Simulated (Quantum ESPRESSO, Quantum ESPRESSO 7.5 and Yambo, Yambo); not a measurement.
# AgRhO2 (R-3m): one start, several treatments of the self-energy

Wanted: the gap of AgRhO2 (R-3m) under several approximations, with cost.

Calculated with Quantum ESPRESSO 7.5 and Yambo 5.3.0; PBEsol and many-body steps on it, plane waves.

## (1) Set-up

The structure is trigonal, space group R-3m (No. 166). The conventional cell has a = 3.118 Å, b = 3.118 Å, c = 18.999 Å, α = 90.00°, β = 90.00°, γ = 120.00°. Nearest to Ag lie 2 O at 2.15 Å. Rh has 6 O at 2.07 Å nearest. Nearest to O lie 3 Rh at 2.07 Å and 1 Ag at 2.15 Å. Farther neighbours and most contacts between anions are not listed.

As a file:

```cif
data_structure
_symmetry_space_group_name_H-M 'P 1'
_symmetry_Int_Tables_number 1
_cell_length_a 6.5841
_cell_length_b 6.5841
_cell_length_c 6.5841
_cell_angle_alpha 27.397
_cell_angle_beta 27.397
_cell_angle_gamma 27.397
_cell_volume 53.34
loop_
_atom_site_label
_atom_site_type_symbol
_atom_site_fract_x
_atom_site_fract_y
_atom_site_fract_z
_atom_site_occupancy
Ag1 Ag 0.00000 0.00000 0.00000 1
Rh2 Rh 0.50000 0.50000 0.50000 1
O3 O 0.88697 0.88697 0.88697 1
O4 O 0.11303 0.11303 0.11303 1
```

The cell and positions are those that the Materials Project relaxed with its own functionals (PBE, PBE+U or r2SCAN), kept fixed.

## (2) Empty states on the mesh, 4×4×4 mesh, 183 bands

This step: Quantum ESPRESSO 7.5; DFT, PBEsol, plane waves, norm-conserving pseudopotentials.

The sums over transitions need many empty states on a uniform mesh; this step solves for them.

The input, pw.in:

```
&control
  calculation = 'nscf'
  prefix = 'x'
  outdir = 'o'
  pseudo_dir = 'pseudo'
/
&system
  ibrav = 0
  nat = 4
  ntyp = 3
  ecutwfc = 80.0
  nbnd = 183
  force_symmorphic = .true.
/
&electrons
  conv_thr = 1e-9
  electron_maxstep = 80
  diago_full_acc = .true.
  diago_thr_init = 5e-6
/
ATOMIC_SPECIES
  Ag 107.87 Ag.upf
  Rh 102.91 Rh.upf
  O 15.999 O.upf
CELL_PARAMETERS angstrom
  1.5592178274 0.9002148324 6.3331222100
  -1.5592178274 0.9002148324 6.3331222100
  0.0000000000 -1.8004296647 6.3331222100
ATOMIC_POSITIONS crystal
  Ag 0.0000000000 0.0000000000 0.0000000000
  Rh 0.5000000000 0.5000000000 0.5000000000
  O 0.8869750000 0.8869750000 0.8869750000
  O 0.1130250000 0.1130250000 0.1130250000
K_POINTS automatic
  4 4 4 0 0 0
```

Command:

```sh
OMP_NUM_THREADS=1 mpirun -n 4 pw.x -nk 4 -in pw.in > pw.out
```

The log of the run:

```text
Program PWSCF v.7.5 starts

     This program is part of the open-source Quantum ESPRESSO suite
     for quantum simulation of materials; please cite
         "P. Giannozzi et al., J. Phys.:Condens. Matter 21 395502 (2009);
         "P. Giannozzi et al., J. Phys.:Condens. Matter 29 465901 (2017);
         "P. Giannozzi et al., J. Chem. Phys. 152 154105 (2020);
     in publications or presentations arising from this work. More details at

     Atomic positions and unit cell read from directory:
     o/x.save/

     Message from routine setup:
[...]
60.1943  61.0103  61.0250  61.7085  62.0687  63.2045  64.1257  65.1504
     [... 11 further rows ...]
   115.2797 115.6216 115.7549 116.4264 117.3667 117.6034 118.4860 118.9160
   119.3393 119.8940 119.9371 120.9255 121.1836 121.7692 121.8632

          k =-0.5278-0.3047 0.1733 (  4369 PWs)   bands (ev):

     [... further k-points ...]

     highest occupied, lowest unoccupied level (ev):    12.4115   13.0339

     XML data file, pseudopotentials, collected wavefunctions

=------------------------------------------------------------------------------=
   JOB DONE.
=------------------------------------------------------------------------------=
```

Run time: 72 s. Hardware: 4 MPI ranks of Arm Neoverse V1, shared host; peak memory 0.54 GiB.

This step gave:

```
gap                                                           : 0.6223 eV
k of the valence top                                          : -0.5, -0.5, -0.5
k of the conduction bottom                                    : 0.25, -0.5, -0.5
least direct gap                                              : 0.6964 eV
k points computed                                             : 13
lowest point of the top converged band, above the valence top : 109.2825 eV
```

On this mesh the gap is 0.622 eV.

The density comes from a self-consistent run that is not shown.

## (3) Conversion and set-up

This step: Yambo 5.3.0; conversion and set-up on PBEsol, plane waves, norm-conserving pseudopotentials.

The states are converted to the many-body program's format and the q mesh is built.

Command:

```sh
(cd o/x.save; p2y > p2y.log; mv SAVE ../..); yambo > setup.log
```

The log of the run:

```text
 Yambo, version 5.3.0

 [02] CORE Variables Setup
 =========================

  [02.01] Unit cells
  ==================

  Cell kind             :  Unknown
  Atoms in the cell     :  Ag  Rh  O
  number of Ag atoms    :  1
  number of Rh atoms    :  1
  number of O  atoms    :  2

  List of atomic masses
  Mass of Ag    :  107.8700
  Mass of Rh    :  102.9100
  Mass of O     :  15.99900

  List of atomic coordinates    : [cc]
  Ag1       :  0.000000  0.000000  0.000000  order 1
  Rh1       :   0.0000      0.94486E-10   17.952      order 2
[...]
Q [ 1]         [rlu]:  0.000000  0.000000  0.000000
 Q [ 2]         [rlu]:  0.16170E-16  0.30048E-16  0.25000
 Q [ 3]         [rlu]: -0.89173E-16 -0.89173E-16 -0.50000
[...]
Q [ 8]         [rlu]:  0.250000  0.250000  0.250000
 Q [ 9]         [rlu]:  0.250000  0.250000  0.500000
 Q [10]         [rlu]:  0.250000  0.250000 -0.250000
 Q [11]         [rlu]:  0.250000  0.500000  0.500000
 Q [12]         [rlu]:  0.250000  0.500000  0.750000
 Q [13]         [rlu]: -0.500000 -0.500000 -0.500000

  [03.01] X indexes
  =================

   [03.01.01] Sigma indexes
   ========================

 [06] Game Over & Game summary
```

## (4) G0W0, Godby-Needs plasmon pole

G0W0 replaces the xc potential by the self-energy, built once from these orbitals. Only a window of levels is corrected, while the sums run over the empty bands that the input names.

This step: G0W0 on PBEsol, plane waves, norm-conserving pseudopotentials.

The input, gw2.in:

```
HF_and_locXC
gw0
dyson
ppa
em1d
rim_cut
RandQpts= 1000000
RandGvec= 1 RL
EXXRLvcs= 80 Ry
VXCRLvcs= 320 Ry
Chimod= "HARTREE"
% BndsRnXp
 1 | 88 |
%
NGsBlkXp= 8.5 Ry
% LongDrXp
 1 | 1 | 1 |
%
% GbndRnge
 1 | 88 |
%
DysSolver= "n"
ExtendOut
PPAPntXp= 27.21138 eV
% QPkrange
 13 | 13 | 23 | 26 |
 11 | 11 | 23 | 26 |
 1 | 1 | 23 | 26 |
%
```

Command:

```sh
OMP_NUM_THREADS=1 mpirun -n 4 yambo -F gw2.in -J gw2 -C gw2 > gw2.log
```

The log of the run:

```text
 Yambo, version 5.3.0

 [02] CORE Variables Setup
 =========================

  [... cell, symmetries and grids as in the set-up ...]

  [02.05] Energies & Occupations
  ==============================

  [X] === General ===
  [X] Electronic Temperature                        :  0.000000  0.000000 [eV K]
  [X] Bosonic    Temperature                        :  0.000000  0.000000 [eV K]
  [X] Finite Temperature mode                       : no
  [X] El. density                                   :  0.89995E+24 [cm-3]
  [X] Fermi Level                                   :  12.41153 [eV]

  [X] === Gaps and Widths ===
  [X] Conduction Band Min                           :  0.622327 [eV]
  [X] Valence Band Max                              :  0.000000 [eV]
  [X] Filled Bands                                  :  24
  [X] Empty Bands                                   :   25  183
  [X] Direct Gap                                    :  0.696431 [eV]
  [X] Direct Gap localized at k                     :  11
  [X] Indirect Gap                                  :  0.622327 [eV]
  [X] Indirect Gap between kpts                     :  13  11
  [X] Last valence band width                       :  0.940270 [eV]
  [X] 1st conduction band width                     :  1.300697 [eV]

 [03] Transferred momenta grid and indexing
 ==========================================

 IBZ Q-points                                      :  13
 BZ  Q-points                                      :   64

 K/Q-points units:
 rlu = crystal or reduced units; cc = cartesian coordinates; iku = interal k-units

 Q [ 1]         [rlu]:  0.000000  0.000000  0.000000
 Q [ 2]         [rlu]:  0.16170E-16  0.30048E-16  0.25000
 Q [ 3]         [rlu]: -0.89173E-16 -0.89173E-16 -0.50000
 Q [ 4]         [rlu]: -0.48287E-17  0.25000      0.25000
 Q [ 5]         [rlu]: -0.18030E-15  0.25000      0.50000
 Q [ 6]         [rlu]: -0.38909E-16  0.25000     -0.25000
 Q [ 7]         [rlu]: -0.10136E-15 -0.50000     -0.50000
 Q [ 8]         [rlu]:  0.250000  0.250000  0.250000
 Q [ 9]         [rlu]:  0.250000  0.250000  0.500000
 Q [10]         [rlu]:  0.250000  0.250000 -0.250000
 Q [11]         [rlu]:  0.250000  0.500000  0.500000
 Q [12]         [rlu]:  0.250000  0.500000  0.750000
 Q [13]         [rlu]: -0.500000 -0.500000 -0.500000

 [04] Coloumb potential Random Integration (RIM)
 ===============================================

  [04.01] RIM initialization
  ==========================

  * Diagonal components only detected *

  8 x (sBL volume)        :  0.086145 [a.u.]
  sBZ random points       :  1000000
  Points outside the sBZ  :   7994748
  RL volume               :  0.689161 [a.u.]
  Integrated volume       :  0.689614 [a.u.]

  [04.02] RIM integrals
  =====================

  Gamma point sphere radius             :  0.080111 [a.u.]
  Points outside the sphere             :   808970
  [Int_sBZ(q=0) 1/q^2]*(Vol_sBZ)^(-1/3) =:  7.274911
                                 should be <:  7.795600

  Summary of Coulomb integrals for non-metallic bands |Q|[au] RIM/Bare

  Q [1] 0.100000E-4 0.933207 * Q [8] 0.131251 0.672751
  Q [13] 0.262502 0.884900 * Q [2] 0.310883 1.134158
  Q [4] 0.319985 1.113736 * Q [9] 0.354062 1.055417
  Q [11] 0.377607 1.035194 * Q [6] 0.533107 1.044774
  Q [5] 0.549026 1.037560 * Q [12] 0.594231 1.023195
  Q [10] 0.617131 1.032754 * Q [3] 0.621766 1.031353
  Q [7] 0.639971 1.026292

 [WARNING] [Xp] User bands 1-88 break level degeneracy

 [05] Dipoles
 ============

  [05.01] Setup: observables and procedures
  =========================================

  [WARNING] [x,Vnl] slows the Dipoles computation. To neglect it rename the ns.kb_pp file

 [06] Dynamic Dielectric Matrix (PPA)
 ====================================

 [WR./gw2//ndb.pp]---------------------------------------------------------------
  Brillouin Zone Q/K grids (IBZ/BZ)                :   13   64   13   64
  RL vectors                                       :   5845 [WF]
  Coulomb cutoff potential                         : none
[...]
RL vectors in the sum                            :   5845
  [r,Vnl] included                                 : yes
  Field direction                                  :  0.577350E-5  0.577350E-5  0.577350E-5
  BZ energy Double Grid                            : no
  BZ energy DbGd points                            : 0
  BZ Q point size factor                           : -1.000000
  X Optical Averaged directions                    : none

 [07] Local Exchange-Correlation + Non-Local Fock
 ================================================

 [VXC] Plane waves :   34827
 [EXS] Plane waves :   4397

 QP @ state[ 1 ] K range:  1  1
 QP @ state[ 1 ] b range:  23  26
 QP @ state[ 2 ] K range:  11  11
 QP @ state[ 2 ] b range:  23  26
 QP @ state[ 3 ] K range:  13  13
 QP @ state[ 3 ] b range:  23  26

 [xc] Functional : Perdew, Burke & Ernzerhof SOL(X)+Perdew, Burke & Ernzerhof SOL(C)
 [xc] LIBXC used to calculate xc functional
  PP Number of Atomic Species                      :  3
  NLCC RL compoments                               :   34827
  PP Number of Atomic Species                      :  3
  NLCC RL compoments                               :   34827

 [xc] E_xc :  -31.83653 [Ha]
      E_xc :  -63.67307 [Ry]

  Local XC kind (lXC) : Perdew, Burke & Ernzerhof SOL(X)+Perdew, Burke & Ernzerhof SOL(C)
  Non-Local XC kind (nlXC) : Hartree-Fock

  Corrections @ K [1] :  [eV]
 <23|nlXC|23> = -27.22993  0.97507E-17 <23|lXC|23> = -21.86069  0.000000
 <24|nlXC|24> = -23.71086 -0.29063E-17 <24|lXC|24> = -19.91745 -0.18882E-15
 <25|nlXC|25> = -17.80798 -0.12213E-16 <25|lXC|25> = -20.04259  0.000000
 <26|nlXC|26> = -18.08166  0.12240E-17 <26|lXC|26> = -23.17490  0.37763E-15

  Corrections @ K [11] :  [eV]
 <23|nlXC|23> = -27.67997  0.88451E-17 <23|lXC|23> = -22.33113  0.000000
 <24|nlXC|24> = -27.12336  0.41996E-17 <24|lXC|24> = -22.43656 -0.27142E-15
[...]
Corrections @ K [13] :  [eV]
[...]
<24|nlXC|24> = -26.11701 -0.55373E-17 <24|lXC|24> = -21.75178 -0.37763E-15
 <25|nlXC|25> = -17.09209 -0.13881E-16 <25|lXC|25> = -20.37948  0.18882E-15
 <26|nlXC|26> = -17.76757  0.95306E-18 <26|lXC|26> = -22.88998  0.18882E-15

  [07.01] Hartree-Fock occupations report
  =======================================

  [Hartree-Fock] === General ===
  [Hartree-Fock] Electronic Temperature             :  0.000000  0.000000 [eV K]
  [Hartree-Fock] Bosonic    Temperature             :  0.000000  0.000000 [eV K]
  [Hartree-Fock] Finite Temperature mode            : no
  [Hartree-Fock] El. density                        :  0.89995E+24 [cm-3]
  [Hartree-Fock] Fermi Level                        :  12.41153 [eV]

  [Hartree-Fock] === Gaps and Widths ===
  [Hartree-Fock] Conduction Band Min                :  0.809428 [eV]
  [Hartree-Fock] Valence Band Max                   : -0.168262 [eV]
  [Hartree-Fock] Filled Bands                       :  24
  [Hartree-Fock] Empty Bands                        :   25  183
  [Hartree-Fock] Direct Gap                         :  1.184215 [eV]
  [Hartree-Fock] Direct Gap localized at k          :   4
  [Hartree-Fock] Indirect Gap                       :  0.977691 [eV]
  [Hartree-Fock] Indirect Gap between kpts          :   5   4
  [Hartree-Fock] Last valence band width            :  4.592641 [eV]
  [Hartree-Fock] 1st conduction band width          :  4.394205 [eV]

 [08] Dyson equation: Newton solver
 ==================================

  [08.01] G0W0 (W PPA)
  ====================

  [  GW  ] Bands range     :    1   88
  [GW/PPA] G damping       :  0.100000 [eV]

  QP @ state[ 1 ] K range:  1  1
  QP @ state[ 1 ] b range:  23  26
  QP @ state[ 2 ] K range:  11  11
  QP @ state[ 2 ] b range:  23  26
  QP @ state[ 3 ] K range:  13  13
  QP @ state[ 3 ] b range:  23  26

   Sc/G bands                                       :    1   88
   Sc/G damping                                     :  0.100000 ev
   Sc bands terminator                              : no
   Sx RL components                                 :   4397

   QP @ state[ 1 ] K range                          :  1  1
   QP @ state[ 1 ] b range                          :  23  26
   QP @ state[ 2 ] K range                          :  11  11
   QP @ state[ 2 ] b range                          :  23  26
   QP @ state[ 3 ] K range                          :  13  13
   QP @ state[ 3 ] b range                          :  23  26
   GF energies kind                                 : Perdew, Burke & Ernzerhof SOL(X)+Perdew, Burke & Ernzerhof SOL(C)
   GF WF`s kind                                     : Perdew, Burke & Ernzerhof SOL(X)+Perdew, Burke & Ernzerhof SOL(C)
   Xs energies kind                                 : Perdew, Burke & Ernzerhof SOL(X)+Perdew, Burke & Ernzerhof SOL(C)
   Xs WF`s kind                                     : Perdew, Burke & Ernzerhof SOL(X)+Perdew, Burke & Ernzerhof SOL(C)

 [11] Game Over & Game summary
```

This step gave:

| Item | Value |
| --- | --- |
| G0W0 gap on the points computed | 1.012 eV |
| starting gap on the mesh | 0.6223 eV |
| k of the valence top | -0.5, -0.5, -0.5 |
| k of the conduction bottom | 0.25, -0.5, -0.5 |
| least direct G0W0 gap on the computed points | 1.071 eV |
| Z at the valence top | 0.7605 |
| Z at the conduction bottom | 0.7792 |

The gap on the mesh goes from 0.62 eV to 1.01 eV, a correction of +0.39 eV.

[end of part 1 of 2]

[Paths, hosts, dates, memory and timing lines, banners, echoed tables and standing remarks are left out of the program output.]

[Logs are printed without paths, hosts, clocks, repeated set-up lines and the standing remarks that a program may print on its own settings, such as how far it seeks lower states.]

[Runs of the session that timed out or met a known fault of the program may be left out.]

[Hosts, paths, dates, database ids (printed as entryN), source tags and the programs' standing remarks are cut or masked in the printed files.]
